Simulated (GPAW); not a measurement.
## A GW run on YN (P6_3/mmc) in GPAW, with inputs changed

Aim: change inputs of a GW run on YN (P6_3/mmc) and see what moves.

Program: GPAW 26.7.0. Level of theory: LDA and many-body steps on it, plane waves. Results are calculated unless marked as measured.

### 1. The starting structure

It takes space group P6_3/mmc (No. 194, hexagonal). The conventional cell has a = 4.040 Å, b = 4.040 Å, c = 4.930 Å, α = 90.00°, β = 90.00°, γ = 120.00°. Nearest to Y lie 5 N at 2.33 to 2.46 Å. N has 5 Y at 2.33 to 2.46 Å nearest. Farther neighbours and most contacts between anions are not listed.

As a file:

```cif
data_structure
_symmetry_space_group_name_H-M 'P6_3/mmc'
_symmetry_Int_Tables_number 194
_cell_length_a 4.0399
_cell_length_b 4.0399
_cell_length_c 4.9298
_cell_angle_alpha 90.000
_cell_angle_beta 90.000
_cell_angle_gamma 120.000
_cell_volume 69.68
loop_
_atom_site_label
_atom_site_type_symbol
_atom_site_symmetry_multiplicity
_atom_site_Wyckoff_symbol
_atom_site_fract_x
_atom_site_fract_y
_atom_site_fract_z
_atom_site_occupancy
Y1 Y 2 d 0.33333 0.66667 0.75000 1
N1 N 2 c 0.33333 0.66667 0.25000 1
```

The cell and positions are those that the Materials Project relaxed with its own functionals (PBE, PBE+U or r2SCAN), kept fixed. This is not the form that YN usually takes at ambient conditions.

### 2. Base

This step: GPAW 26.7.0; G0W0 on LDA, plane waves, PAW.

G0W0 replaces the xc potential by the self-energy, built once from these orbitals. Only a window of levels is corrected, while the sums run over the empty bands that the input names.

Input file run.py:

```python
import json
import numpy as np
from gpaw.mpi import world
from gpaw.response.g0w0 import G0W0

gw = G0W0('full.gpw',
    filename='gw',
    kpts=[0, 7],
    bands=(14, 18),
    ecut=39,
    nbands=38,
    integrate_gamma='WS',
    ppa=True)
gw.calculate()
res = {mode: {k: v for k, v in r.items() if k != 'sigma_eskwn'}
       for mode, r in gw.all_results.items()}

if world.rank == 0:
    with open('result.json', 'w') as f:
        json.dump(res, f, default=lambda x: x.tolist())
```

On the command line:

```
$ mpirun -n 4 gpaw python run.py
```

Numbers of over 12 decimals in the logs are rounded to 6 here.

Log:

```text
Using integrator: PointIntegrator
FrequencyGridDescriptor(from 0.000+0.000j to 0.000+27.211j eV, 2 points)
Nonperiodic BCs:  [False False False]
Using integrator: PointIntegrator
FrequencyGridDescriptor(from 0.000+0.000j to 0.000+27.211j eV, 2 points)
Nonperiodic BCs:  [False False False]
  ___  _ _ _
 |   || | | |
 | | || | | |
 |__ ||_____|
 |___|

BZ k-points: Symmetries present (total): 12

  [... matrices ...]
36 k-points: 3 x 3 x 4 Monkhorst-Pack grid + [0.000000,0.000000,1/8]
10 k-points in the irreducible part of the Brillouin zone
       k-points in crystal coordinates                weights
   0:     0.00000000    0.00000000    0.00000000          1/36
   1:     0.00000000    0.00000000    0.25000000          2/36
   2:     0.00000000    0.00000000    0.50000000          1/36
   3:     0.33333333    0.00000000   -0.25000000          6/36
   4:     0.33333333    0.00000000    0.00000000          6/36
   5:     0.33333333    0.00000000    0.25000000          6/36
   6:     0.33333333    0.00000000    0.50000000          6/36
   7:     0.33333333    0.33333333    0.00000000          2/36
   8:     0.33333333    0.33333333    0.25000000          4/36
   9:     0.33333333    0.33333333    0.50000000          2/36

Distributing spins, k-points and bands (1 x 2 x 4) over 4 processes
Number of blocks: 1

Quasi particle states:
k-points (IBZ indices): [0, 7]
Band range: (14, 18)
  [... matrices ...]
Computational parameters:
Plane wave cut-off: 39 eV
Number of bands: 38
Coulomb cutoff: None
Broadening: 0.1 eV

fxc modes: GW
Kernel: RPA
Using Godby-Needs plasmon-pole approximation:
  Fitting energy: i*E0, E0 = 1.000 Hartree
Summing all q:

Calculating screened Coulomb potential
No Coulomb truncation
FrequencyGridDescriptor(from 0.000+0.000j to 0.000+27.211j eV, 2 points)
Removing empty qpoint cache files...

Calculating chi0 body with:
    Ground state adapter containing:
    Number of spins: 1
    Number of kpoints: 36
    Number of irreducible kpoints: 10
    Number of completely occupied states: 16
    Number of partially occupied states: 16
    Occupied states memory: 3.9375 M / cpu

    Linear response parametrization:
    q_c: [0.0, 0.0, 0.0]
    Number of frequency points: 2
    Planewave cutoff: 39.0
    Number of bands: 38
    Number of planewaves: 41
    Broadening (eta): 1e-06
    comm.size: 4
    kncomm.size: 4
    blockcomm.size: 1

    Memory estimate of potentially large arrays:
        chi0_wGG: 0.051300 M / cpu
Integrating chi0 body.

Symmetries of q_c:
    Direct symmetries (Uq -> q): 12
    Indirect symmetries (TUq -> q): 0
In total 12 allowed symmetries.

  [... matrices ...]
10 groups of equivalent kpoints. 72.222222% reduction.

Integral kind: response function
Integrating chi0 head and wings.

Symmetries of q_c:
    Direct symmetries (Uq -> q): 12
    Indirect symmetries (TUq -> q): 0
In total 12 allowed symmetries.

  [... matrices ...]
10 groups of equivalent kpoints. 72.222222% reduction.

Integral kind: response function wings

Calculating chi0 body with:
    Ground state adapter containing:
    Number of spins: 1
    Number of kpoints: 36
    Number of irreducible kpoints: 10
    Number of completely occupied states: 16
    Number of partially occupied states: 16
    Occupied states memory: 3.9375 M / cpu

[... the further q-points ...]

Results:
f:      Occupation numbers
eps:     KS-eigenvalues [eV]
vxc:     KS vxc [eV]
exx:     Exact exchange [eV]
sigma:   Self-energies [eV]
dsigma:  Self-energy derivatives
Z:       Renormalization factors
qp:      QP-energies [eV]

k-point 0 (0): (0.000, 0.000, 0.000)                GW
band       f     eps     vxc     exx   sigma  dsigma       Z      qp
                                                                   GW
  14   1.000   4.979 -16.834 -20.490   4.152  -0.285   0.778   5.365
  15   1.000   6.278 -17.509 -20.281   3.793  -0.282   0.780   7.075
  16   0.000   8.079 -10.224  -5.973  -3.251  -0.212   0.825   8.904
  17   0.000   9.216 -14.147  -8.157  -3.577  -0.217   0.822  11.200

k-point 1 (7): (0.333, 0.333, 0.000)                GW
band       f     eps     vxc     exx   sigma  dsigma       Z      qp
                                                                   GW
  14   1.000   5.081 -16.540 -19.711   3.865  -0.283   0.779   5.622
  15   1.000   6.014 -17.409 -20.146   3.613  -0.284   0.779   6.696
  16   0.000   6.928 -11.911  -7.222  -2.966  -0.210   0.827   8.352
  17   0.000   7.815 -13.418  -8.800  -2.720  -0.226   0.816   9.364
```

It took 9.6 s on 4 MPI ranks of Arm Neoverse V2, shared host; peak memory 1.1 GiB; 38 s of CPU time.

This step gave:

* G0W0 gap on the points computed: 1.277 eV
* least direct G0W0 gap on the computed points: 1.657 eV
* Z at the valence top: 0.7803
* Z at the conduction bottom: 0.8267
* starting gap on the mesh: 0.6500 eV
* k of the valence top: 0, 0, 0
* k of the conduction bottom: 0.3333, 0.3333, 0

The gap on the mesh goes from 0.65 eV to 1.28 eV, a correction of +0.63 eV.

### 3. Fit frequency of the plasmon pole

Edit run.py of step 2 so:

```diff
@@ -9,6 +9,7 @@
     bands=(14, 18),
-    ecut=39,
-    nbands=38,
+    ecut=52,
+    nbands=59,
     integrate_gamma='WS',
-    ppa=True)
+    ppa=True,
+    E0=15.0)
 gw.calculate()
```

On the command line:

```
$ mpirun -n 4 gpaw python run.py
```

Log:

```text
Using integrator: PointIntegrator
FrequencyGridDescriptor(from 0.000+0.000j to 0.000+15.000j eV, 2 points)
Nonperiodic BCs:  [False False False]
Using integrator: PointIntegrator
FrequencyGridDescriptor(from 0.000+0.000j to 0.000+15.000j eV, 2 points)
Nonperiodic BCs:  [False False False]
  ___  _ _ _
 |   || | | |
 | | || | | |
 |__ ||_____|
 |___|

BZ k-points: Symmetries present (total): 12

  [... matrices ...]
36 k-points: 3 x 3 x 4 Monkhorst-Pack grid + [0.000000,0.000000,1/8]
10 k-points in the irreducible part of the Brillouin zone
       k-points in crystal coordinates                weights
   0:     0.00000000    0.00000000    0.00000000          1/36
   1:     0.00000000    0.00000000    0.25000000          2/36
   2:     0.00000000    0.00000000    0.50000000          1/36
[...]
8:     0.33333333    0.33333333    0.25000000          4/36
   9:     0.33333333    0.33333333    0.50000000          2/36

Distributing spins, k-points and bands (1 x 2 x 4) over 4 processes
Number of blocks: 1

Quasi particle states:
k-points (IBZ indices): [0, 7]
Band range: (14, 18)
  [... matrices ...]
Computational parameters:
Plane wave cut-off: 52 eV
Number of bands: 59
Coulomb cutoff: None
Broadening: 0.1 eV

fxc modes: GW
Kernel: RPA
Using Godby-Needs plasmon-pole approximation:
  Fitting energy: i*E0, E0 = 0.551 Hartree
Summing all q:

Calculating screened Coulomb potential
No Coulomb truncation
FrequencyGridDescriptor(from 0.000+0.000j to 0.000+15.000j eV, 2 points)
Removing empty qpoint cache files...

Calculating chi0 body with:
    Ground state adapter containing:
    Number of spins: 1
    Number of kpoints: 36
    Number of irreducible kpoints: 10
    Number of completely occupied states: 16
    Number of partially occupied states: 16
[...]
q_c: [0.0, 0.0, 0.0]
    Number of frequency points: 2
    Planewave cutoff: 52.0
    Number of bands: 59
    Number of planewaves: 59
    Broadening (eta): 1e-06
    comm.size: 4
    kncomm.size: 4
    blockcomm.size: 1

    Memory estimate of potentially large arrays:
        chi0_wGG: 0.106232 M / cpu
Integrating chi0 body.

Symmetries of q_c:
    Direct symmetries (Uq -> q): 12
    Indirect symmetries (TUq -> q): 0
In total 12 allowed symmetries.

  [... matrices ...]
10 groups of equivalent kpoints. 72.222222% reduction.

Integral kind: response function
Integrating chi0 head and wings.

Symmetries of q_c:
    Direct symmetries (Uq -> q): 12
    Indirect symmetries (TUq -> q): 0
In total 12 allowed symmetries.

  [... matrices ...]
10 groups of equivalent kpoints. 72.222222% reduction.

Integral kind: response function wings

Calculating chi0 body with:
    Ground state adapter containing:
    Number of spins: 1
    Number of kpoints: 36
    Number of irreducible kpoints: 10
    Number of completely occupied states: 16
    Number of partially occupied states: 16
    Occupied states memory: 3.9375 M / cpu

[... the further q-points ...]

Results:
f:      Occupation numbers
eps:     KS-eigenvalues [eV]
vxc:     KS vxc [eV]
exx:     Exact exchange [eV]
sigma:   Self-energies [eV]
dsigma:  Self-energy derivatives
Z:       Renormalization factors
qp:      QP-energies [eV]

k-point 0 (0): (0.000, 0.000, 0.000)                GW
band       f     eps     vxc     exx   sigma  dsigma       Z      qp
                                                                   GW
  14   1.000   4.979 -16.834 -20.490   3.882  -0.319   0.758   5.151
  15   1.000   6.278 -17.509 -20.281   3.440  -0.312   0.762   6.787
  16   0.000   8.079 -10.224  -5.973  -3.481  -0.241   0.806   8.699
[...]
k-point 1 (7): (0.333, 0.333, 0.000)                GW
band       f     eps     vxc     exx   sigma  dsigma       Z      qp
                                                                   GW
[...]
16   0.000   6.928 -11.911  -7.222  -3.273  -0.240   0.806   8.070
  17   0.000   7.815 -13.418  -8.800  -3.019  -0.255   0.797   9.088
```

Wall time 14 s (4 MPI ranks); peak memory 1.1 GiB.

Numbers from this step:

| Quantity | Value |
| --- | --- |
| G0W0 gap on the points computed | 1.282 eV |
| least direct G0W0 gap on the computed points | 1.598 eV |
| Z at the valence top | 0.7624 |
| Z at the conduction bottom | 0.8062 |
| starting gap on the mesh | 0.6500 eV |
| k of the valence top | 0, 0, 0 |
| k of the conduction bottom | 0.3333, 0.3333, 0 |

Against G0W0 in GPAW (3×3×4 mesh, 38 bands, screening to 39 eV, Godby-Needs plasmon pole), the gap moves by +0.005 eV.

### 4. Correction for sheets without truncation

Edit run.py of step 3 so:

```diff
@@ -11,5 +11,5 @@
     nbands=59,
-    integrate_gamma='WS',
+    integrate_gamma='sphere',
     ppa=True,
-    E0=15.0)
+    q0_correction=True)
 gw.calculate()
```

On the command line:

```
$ mpirun -n 4 gpaw python run.py
```

Log:

```text
Using integrator: PointIntegrator
FrequencyGridDescriptor(from 0.000+0.000j to 0.000+27.211j eV, 2 points)
Nonperiodic BCs:  [False False False]
Using integrator: PointIntegrator
FrequencyGridDescriptor(from 0.000+0.000j to 0.000+27.211j eV, 2 points)
Nonperiodic BCs:  [False False False]

--- the script ended with ---
AssertionError
```

The job ended after 12 s (4 MPI ranks; peak memory 0.59 GiB).

The run stopped with an error after 12 s.

The fault put into this input: correction for sheets without truncation.

### 5. Side by side

Times are wall times on 4 MPI ranks of Arm Neoverse V2, shared host, good to a factor of about two.

```
                              run   mesh  bands  screening cutoff (eV)  DFT gap (eV)  gap on the mesh (eV)  direct (eV)   time
                             base  3×3×4     38                     39         0.650                 1.277        1.657  9.6 s
fit frequency of the plasmon pole  3×3×4     59                     52         0.650                 1.282        1.598   14 s
```

### 6. What came out

* base: 1.277 eV
* fit frequency of the plasmon pole: 1.282 eV
* known limits: not at the basis limit; no spin-orbit coupling; coarse k mesh

What this shows: Fit frequency of the plasmon pole: +0.005 eV against base (keys changed: ecut_chi, nbands and E0; the shift is their joint effect). Bands and cutoff are finite, so the gap is not at the basis limit. The miss can reach some tenths of an eV and take either sign; the mesh is an error of its own. These stock PAW sets were not made for GW. In the G0W0 runs levels were corrected at 2 k points alone, so a gap called «on the mesh» is the least over those, and an edge elsewhere would be missed. The 3×3×4 mesh is coarse for this cell, which bears on the long-range parts of exchange and screening. The many-body steps are scalar-relativistic: spin-orbit coupling is not in them.

[Paths, hosts, dates, memory and timing lines, banners, echoed tables and standing remarks are left out of the program output.]

[Logs are printed without paths, hosts, clocks, repeated set-up lines and the standing remarks that a program may print on its own settings, such as how far it seeks lower states.]

[Runs of the session that timed out or met a known fault of the program may be left out.]

[Hosts, paths, dates, database ids (printed as entryN), source tags and the programs' standing remarks are cut or masked in the printed files.]
